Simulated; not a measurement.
# Calculated records

Phonon-limited resistivity of LaS (Fm-3m). It takes space group Fm-3m (No. 225, cubic). Conventional cell: a = 5.806 Å, b = 5.806 Å, c = 5.806 Å, α = 90.00°, β = 90.00°, γ = 90.00°. La has 6 S at 2.90 Å nearest. S has 6 La at 2.90 Å nearest. Farther neighbours and most contacts between anions are not listed. The calculation used DFT PBEsol, scalar-relativistic, plane waves, PAW, with cutoff 420 eV, 12×12×12 k-mesh, Methfessel-Paxton occupations, smearing width 0.2 eV, 16×16×16 scattering mesh, 4×4×4 q-mesh in one of its runs. The run is PBEsol, q 4×4×4, k 12×12×12, scattering 16×16×16 and the coupling constant λ is 0.333. The log mean phonon energy ħω_log is 15.6 meV and the states at the Fermi level are 0.564 states/eV/spin/cell. The resistivity at 300 K is 13.9 μΩ cm. The Drude plasma energy is 5.75 eV, the resistivity times mean free path is 11.7 × 10⁻¹⁶ Ω m² and the Hall coefficient at 300 K is -28 × 10⁻¹¹ m³/C. The change between its two finest scattering meshes is λ 16 %, resistivity at 300 K 12 % and the time of that run is 13 min. It took 8 runs, 17 min in all on 4 threads of Arm Neoverse V2, shared host (the runs of this entry). On the last rung that gave a resistivity at the base settings (q 4×4×4, k 12×12×12, scattering 16×16×16), LaS (Fm-3m) has λ = 0.33 and a phonon-limited resistivity of 13.9 μΩ cm at 300 K. This run has no spin polarisation although its electron count is odd. The program's warnings: eigensolver not converged. The resistivity is not converged: the component that moves most changes by 12 % between the two finest meshes at 300 K. In the run quoted no mode is imaginary at the wavevectors of the 4×4×4 mesh; wavevectors off that mesh are interpolated. Only scattering by harmonic phonons counts; impurities, grain boundaries and thermal expansion are left out.

[Hosts, paths, dates, database ids (printed as entryN), source tags and the programs' standing remarks are cut or masked in the printed files.]
